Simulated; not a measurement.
# Cr2CdSe4: parallel and opposed starts, part 2 of 2

Wanted: the moments of Cr2CdSe4 and the energy of each order that was tried.

Plane-wave spin-polarised DFT; first run at PBE with U = 3.5 eV on Cr d; each input names its own settings.

So far, largest site moment (μB): step 2 (order 1, typed as ferro ++++) 3.14.

### Step 3. Start 2: antiferro ++−−

Level of this step: PBE with U = 3.5 eV on Cr d; plane-wave spin-polarised DFT, collinear, default PAW files, self-consistent single point.

Now an order with opposed moments, at the same cutoff and smearing.

The shells start from the occupation matrices of the lowest run so far, in the hope that the orders share one orbital state.

File input.yaml:

```yaml
crystal:
  lattice:
    - [0.0, 5.37, 5.37]
    - [5.37, 0.0, 5.37]
    - [5.37, 5.37, 0.0]
  atoms:
    - { symbol: Cr, position: [0.625, 0.625, 0.625], spin: 3.0 }
    - { symbol: Cr, position: [0.125, 0.625, 0.625], spin: 3.0 }
    - { symbol: Cr, position: [0.625, 0.625, 0.125], spin: -3.0 }
    - { symbol: Cr, position: [0.625, 0.125, 0.625], spin: -3.0 }
    - { symbol: Cd, position: [0.0, 0.0, 0.0] }
    - { symbol: Cd, position: [0.25, 0.25, 0.25] }
    - { symbol: Se, position: [0.3894, 0.3894, 0.3894] }
    - { symbol: Se, position: [0.4182, 0.8606, 0.8606] }
    - { symbol: Se, position: [0.3894, 0.3894, 0.8318] }
    - { symbol: Se, position: [0.8606, 0.4182, 0.8606] }
    - { symbol: Se, position: [0.8318, 0.3894, 0.3894] }
    - { symbol: Se, position: [0.8606, 0.8606, 0.8606] }
    - { symbol: Se, position: [0.3894, 0.8318, 0.3894] }
    - { symbol: Se, position: [0.8606, 0.8606, 0.4182] }
magnetization:
  spin_polarized: true
kpoints:
  mp_grid: { grid: [6, 6, 6] }
hamiltonian:
  xc: pbe
  hubbard:
    occupation_matrices:
      a0_more:
        matrix:
          - [0.5719, -0.0003, -0.0003, 0.0, -0.0006]
          - [-0.0003, 0.9876, -0.0015, -0.0005, 0.0015]
          - [-0.0003, -0.0015, 0.9876, 0.0005, 0.0015]
          - [0.0, -0.0005, 0.0005, 0.5719, 0.0]
          - [-0.0006, 0.0015, 0.0015, 0.0, 0.9876]
      a0_less:
        matrix:
          - [0.2363, -0.0023, -0.0023, 0.0, -0.0045]
          - [-0.0023, 0.047, 0.0008, -0.0039, -0.0008]
          - [-0.0023, 0.0008, 0.047, 0.0039, -0.0008]
          - [0.0, -0.0039, 0.0039, 0.2363, 0.0]
          - [-0.0045, -0.0008, -0.0008, 0.0, 0.047]
      a1_more:
        matrix:
          - [0.5719, 0.0003, -0.0003, 0.0, 0.0006]
          - [0.0003, 0.9876, 0.0015, 0.0005, 0.0015]
          - [-0.0003, 0.0015, 0.9876, 0.0005, -0.0015]
          - [0.0, 0.0005, 0.0005, 0.5719, 0.0]
          - [0.0006, 0.0015, -0.0015, 0.0, 0.9876]
      a1_less:
        matrix:
          - [0.2363, 0.0023, -0.0023, 0.0, 0.0045]
          - [0.0023, 0.047, -0.0008, 0.0039, -0.0008]
          - [-0.0023, -0.0008, 0.047, 0.0039, 0.0008]
          - [0.0, 0.0039, 0.0039, 0.2363, 0.0]
          - [0.0045, -0.0008, 0.0008, 0.0, 0.047]
      a2_more:
        matrix:
          - [0.5719, 0.0003, 0.0003, 0.0, -0.0006]
          - [0.0003, 0.9876, -0.0015, 0.0005, -0.0015]
          - [0.0003, -0.0015, 0.9876, -0.0005, -0.0015]
          - [0.0, 0.0005, -0.0005, 0.5719, 0.0]
          - [-0.0006, -0.0015, -0.0015, 0.0, 0.9876]
      a2_less:
        matrix:
          - [0.2363, 0.0023, 0.0023, 0.0, -0.0045]
          - [0.0023, 0.047, 0.0008, 0.0039, 0.0008]
          - [0.0023, 0.0008, 0.047, -0.0039, 0.0008]
          - [0.0, 0.0039, -0.0039, 0.2363, 0.0]
          - [-0.0045, 0.0008, 0.0008, 0.0, 0.047]
      a3_more:
        matrix:
          - [0.5719, -0.0003, 0.0003, 0.0, 0.0006]
          - [-0.0003, 0.9876, 0.0015, -0.0005, -0.0015]
          - [0.0003, 0.0015, 0.9876, -0.0005, 0.0015]
          - [0.0, -0.0005, -0.0005, 0.5719, 0.0]
          - [0.0006, -0.0015, 0.0015, 0.0, 0.9876]
      a3_less:
        matrix:
          - [0.2363, -0.0023, 0.0023, 0.0, 0.0045]
          - [-0.0023, 0.047, -0.0008, -0.0039, 0.0008]
          - [0.0023, -0.0008, 0.047, -0.0039, -0.0008]
          - [0.0, -0.0039, -0.0039, 0.2363, 0.0]
          - [0.0045, 0.0008, -0.0008, 0.0, 0.047]
    sites:
      - { site: 0, l: d, u_eff: 3.5, starting_ns: [{ spin: up, occupation_matrix: a0_more }, { spin: down, occupation_matrix: a0_less }] }
      - { site: 1, l: d, u_eff: 3.5, starting_ns: [{ spin: up, occupation_matrix: a1_more }, { spin: down, occupation_matrix: a1_less }] }
      - { site: 2, l: d, u_eff: 3.5, starting_ns: [{ spin: up, occupation_matrix: a2_less }, { spin: down, occupation_matrix: a2_more }] }
      - { site: 3, l: d, u_eff: 3.5, starting_ns: [{ spin: up, occupation_matrix: a3_less }, { spin: down, occupation_matrix: a3_more }] }
scf:
  occupations: { method: fermi_dirac, width: 0.1 }
  lower_state_search: "off"
checkpoint:
  write: ground.run
  compress: false
  write_wavefunctions: false
  write_every: 100000
```

Launch:

```bash
> dft run input.yaml --threads 8 --pin off --max-ram 15360MiB --backend cpu --events-out ev --progress --plain --runs-dir out
```

Numbers of over 12 decimals in the logs are rounded to 6 here.

The log of the run:

```text
Warning: crystal.symmetry: narrowed to the stabiliser of the occupation matrices — unitary ops 8 → 4, anti-unitary 8 → 4; lowered by the specified shells (site 0, l: d), (site 1, l: d), (site 2, l: d), (site 3, l: d); largest admitted image defect 4.4e-16, smallest excluded 7.3e-5 — at a rounding scale rather than a splitting's, so precision (not physics) most likely lowered the group: (i) a fixed point transcribed at too few decimals — re-emit the block at full precision (to 7 decimals or more, rounded to nearest) from a symmetrised source (a converged report's `n_mat` / `n_mat_spinor`) (of a frozen-density pass: [rest of the remark cut]
[...]
Crystal: 14 atoms, lattice volume = 309.708 Å³
Basis set: ecut = 420 eV, 5985 PW (Γ)
Bands: 142, of which v1, the nominal top of the filled ones, is band 112 counted from 1 (111 counted from 0)
Symmetry: 4 space group operations
k-points: 68 of 216
[...]
Starting moments: Σ|m| = 12 μB on 4 of 14 sites
[...]
SCF iter   1: F=—  HF=-73772.232913 eV  |F-HF|=—  |Δ(HF+E_count)|=         —  Δρ=3.07e-2 (↑3.07e-2 ↓3.07e-2)  dr2=7.10e0  dr2_m=9.18e-1  M=0.000 μB ∫|m|=15.046 μB  β_m=1.00  ethr=3.10e-3  ⟨swp⟩=5.0  Hψ=62625  notcnv=0  defer=104
[...]
SCF iter   2: F=—  HF=-73772.523393 eV  |F-HF|=—  |Δ(HF+E_count)|=   2.90e-1  Δρ=1.71e-2 (↑1.71e-2 ↓1.71e-2)  dr2=3.09e0  dr2_m=2.57e-2  M=-0.000 μB ∫|m|=15.433 μB  β_m=1.00  ethr=3.10e-3  ⟨swp⟩=2.0  Hψ=29411  notcnv=0  defer=1898
[...]
spin=Collinear: Resta preconditioning applied to the charge; magnetization (m = ρ↑ − ρ↓) channel mixes plain (no charge-response kernel on spin).
SCF iter   3: F=—  HF=-73772.100994 eV  |F-HF|=—  |Δ(HF+E_count)|=   4.22e-1  Δρ=7.08e-3 (↑7.08e-3 ↓7.08e-3)  dr2=5.46e-1  dr2_m=3.14e-3  M=0.000 μB ∫|m|=15.591 μB  β_m=1.00  ethr=1.38e-3  ⟨swp⟩=2.6  Hψ=34891  notcnv=0  defer=1898
[...]
SCF iter   5: F=—  HF=-73772.175684 eV  |F-HF|=—  |Δ(HF+E_count)|=   4.07e-2  Δρ=1.16e-3 (↑1.16e-3 ↓1.16e-3)  dr2=1.84e-2  dr2_m=6.73e-4  M=-0.000 μB ∫|m|=15.499 μB  β_m=0.30  ethr=8.15e-5  ⟨swp⟩=2.0  Hψ=37394  notcnv=0  defer=2132
[...]
spin-set hold released at iteration 5 (site moments contracting): the magnetisation degrees of freedom join the quasi-Newton model from the next iteration; the mixer history was flushed
SCF iter   6: F=—  HF=-73772.219077 eV  |F-HF|=—  |Δ(HF+E_count)|=   4.34e-2  Δρ=7.96e-4 (↑7.96e-4 ↓7.96e-4)  dr2=9.45e-3  dr2_m=4.16e-4  M=0.000 μB ∫|m|=15.480 μB  β_m=0.65  ethr=8.20e-6  ⟨swp⟩=1.8  Hψ=19798  notcnv=0  defer=2134
[...]
SCF iter  16: F=-73772.272857 eV  HF=-73772.272857 eV  |F-HF|=8.37e-9  |Δ(HF+E_count)|=   4.81e-7  Δρ=6.50e-7 (↑6.50e-7 ↓4.65e-7)  dr2=9.44e-9  dr2_m=9.05e-11  M=0.000 μB ∫|m|=15.259 μB  ethr=2.10e-11  ⟨swp⟩=1.0  Hψ=53685  notcnv=0
SCF 1 converged in 16 iterations: F = -73772.272857 eV  dr2 = 9.44e-9
[...]
SCF converged after 16 iterations
an eigenvalue changed by more than its tolerance at an iteration that met the thresholds in force, so the SCF went on 2 times, its first undamped step at iteration 14: the last check found none over its tolerance
Magnetization: 0.0000 μB (112.0000 up, 112.0000 down)
Absolute magnetization: 15.2604 μB (∫|ρ↑−ρ↓|, with the PAW one-centre terms)
[...]
Per-site moments (μB) at R_I (Å): [(3.080665, 1.047659), (3.080665, 1.047659), (-3.080661, 1.047659), (-3.080661, 1.047659), (-9.254479861423078e-8, 1.069674), (-9.254479861595404e-8, 1.069674), (0.056736, 1.047659), (0.056736, 1.047659), (-0.056737, 1.047659), (-0.056737, 1.047659), (0.056736, 1.047659), (0.056736, 1.047659), (-0.056737, 1.047659), (-0.056737, 1.047659)]
Free energy (F): -73772.272857 eV
[...]
Internal energy: -73772.260113 eV  (E = F + TS)
E sigma→0 (E₀):  -73772.266485 eV
Entropy (-TS):   -0.012745 eV (-0.910 meV/atom)
Fermi energy:    9.828446 eV
[...]
--- Specified on-site occupations, and those of the state reported ---
  electrons in the specified blocks: 18.8808 specified, 18.8460 found
  site 2 (l=d) ↓: largest change of an orbital's occupation 0.0316; electrons 4.1066 specified, 4.0732 found; spectral distance 0.0323
[...]
site 0 (l=d) ↑: largest change of an orbital's occupation 0.0316; electrons 4.1066 specified, 4.0732 found; spectral distance 0.0323
[...]
Occupation matrices written to <dir>
```

It took 1.9 min on 8 threads of Arm Neoverse V2, shared host; peak memory 5.5 GiB.

Site moment by atom:

```tsv
atom	site moment (μB)
Cr1	3.08
Cr2	3.08
Cr3	-3.08
Cr4	-3.08
Cd5	0.00
Cd6	0.00
Se7	0.06
Se8	0.06
Se9	-0.06
Se10	-0.06
Se11	0.06
Se12	0.06
Se13	-0.06
Se14	-0.06
```

The run ends antiferromagnetic, with moments up to 3.08 μB, 20.2 meV an atom above the first run in free energy.

### Step 4. Start 3: ferri +++−

The density is converged from the given moments; the state reached depends on that start.

To compare like with like, the orbital state of the lowest run so far is carried over.

Edit input.yaml of step 3 so:

```diff
@@ -8,3 +8,3 @@
     - { symbol: Cr, position: [0.125, 0.625, 0.625], spin: 3.0 }
-    - { symbol: Cr, position: [0.625, 0.625, 0.125], spin: -3.0 }
+    - { symbol: Cr, position: [0.625, 0.625, 0.125], spin: 3.0 }
     - { symbol: Cr, position: [0.625, 0.125, 0.625], spin: -3.0 }
@@ -87,3 +87,3 @@
       - { site: 1, l: d, u_eff: 3.5, starting_ns: [{ spin: up, occupation_matrix: a1_more }, { spin: down, occupation_matrix: a1_less }] }
-      - { site: 2, l: d, u_eff: 3.5, starting_ns: [{ spin: up, occupation_matrix: a2_less }, { spin: down, occupation_matrix: a2_more }] }
+      - { site: 2, l: d, u_eff: 3.5, starting_ns: [{ spin: up, occupation_matrix: a2_more }, { spin: down, occupation_matrix: a2_less }] }
       - { site: 3, l: d, u_eff: 3.5, starting_ns: [{ spin: up, occupation_matrix: a3_less }, { spin: down, occupation_matrix: a3_more }] }
```

The log of the run:

```text
[...]
Crystal: 14 atoms, lattice volume = 309.708 Å³
Basis set: ecut = 420 eV, 5985 PW (Γ)
Bands: 142, of which v1, the nominal top of the filled ones, is band 112 counted from 1 (111 counted from 0)
Symmetry: 4 space group operations
k-points: 68 of 216
[...]
Starting moments: Σ|m| = 12 μB on 4 of 14 sites
[...]
Free energy (F): -73772.342946 eV
[...]
Internal energy: -73772.327809 eV  (E = F + TS)
E sigma→0 (E₀):  -73772.335378 eV
Entropy (-TS):   -0.015137 eV (-1.081 meV/atom)
Fermi energy:    9.820802 eV
[...]
--- Specified on-site occupations, and those of the state reported ---
  electrons in the specified blocks: 18.8808 specified, 18.8542 found
[...]
Occupation matrices written to <dir>
[key lines of the parts left out:]
SCF converged after 15 iterations
Magnetization: 6.0036 μB (115.0018 up, 108.9982 down)
```

Elapsed: 94 s, on 8 threads; peak memory 5.5 GiB; 12 min of CPU time.

Site moment by atom:

```tsv
atom	site moment (μB)
Cr1	3.11
Cr2	3.11
Cr3	3.11
Cr4	-3.05
Cd5	0.00
Cd6	0.00
Se7	-0.06
Se8	-0.06
Se9	-0.06
Se10	-0.18
Se11	-0.06
Se12	-0.06
Se13	-0.18
Se14	-0.06
```

The run ends ferrimagnetic, with moments up to 3.11 μB, 15.2 meV an atom above the first run in free energy.

### Step 5. Energies of the orders

Lowest of the starts tried; no proof of the ground state. Ranking, by row:

```tsv
typed order	final state	order kept	energy over the lowest (meV an atom)	energy (meV a magnetic atom)	largest moment (μB)	net moment (μB a cell)	atoms
ferro ++++	ferromagnetic	yes	0	0	3.145	12.01	14
ferri +++-	ferrimagnetic	yes	15.15	53.04	3.113	6.004	14
antiferro ++--	antiferromagnetic	yes	20.16	70.56	3.081	0	14
```

### Step 6. Check by the couplings

Couplings from a run on the lowest state (constrained moments), the nearest shells, then any above a tenth of the largest J:

```tsv
pair	distance (Å)	mean J (meV)	range within the shell (meV)
Cr–Cr	3.80	9.02	0
Cr–Cr	6.58	0.0958	0
Cr–Cr	7.59	-0.574	0.099
Cr–Cr	8.49	-0.0188	0
Cr–Cr	10.05	-0.00514	0
```

With E = −Σ J e·e over ordered pairs, summed pair by pair out to 10.74 Å, the orders cost (meV a magnetic atom):

```tsv
typed order	self-consistent	from the couplings
ferro ++++	0.0	0.0
ferri +++-	53.0	54.9
antiferro ++--	70.6	73.2
```

### Step 7. What came out

| Quantity | Value |
| --- | --- |
| lowest state found | ferromagnetic (typed ferro ++++) |
| largest site moment in that state | 3.14 μB |
| net moment a cell in that state | 12.0 μB |
| next state | ferrimagnetic, 53.0 meV a magnetic atom higher |

**Reading.** Of the runs that finished, the ferromagnetic state from the start «ferro ++++» lies lowest, with moments up to 3.14 μB, 53 meV a magnetic atom below the next, a ferrimagnetic state. The moments on Cr change by no more than 4 % between the orders, so they keep their size. The couplings rank the orders as the self-consistent runs do; the largest miss is 2.68 meV, on an order at 70.6 meV.

Caveats: Only 3 distinct collinear end states were compared; further patterns, canted and longer-period orders are not in the ranking. The cell is a database entry; whether it is the phase that this substance takes at low temperature was not checked, so the results belong to this structure alone.

[Logs and program files are shortened in this print: banners, set-up blocks, solver, clock and traceback lines can be left out without a mark of their own.]

[Logs are printed without paths, hosts, clocks, repeated set-up lines and the standing remarks that a program may print on its own settings, such as how far it seeks lower states.]

[Hosts, paths, dates, database ids (printed as entryN), source tags and the programs' standing remarks are cut or masked in the printed files.]

[Where a cell is said to come from a database of computed structures, the database is the Materials Project.]
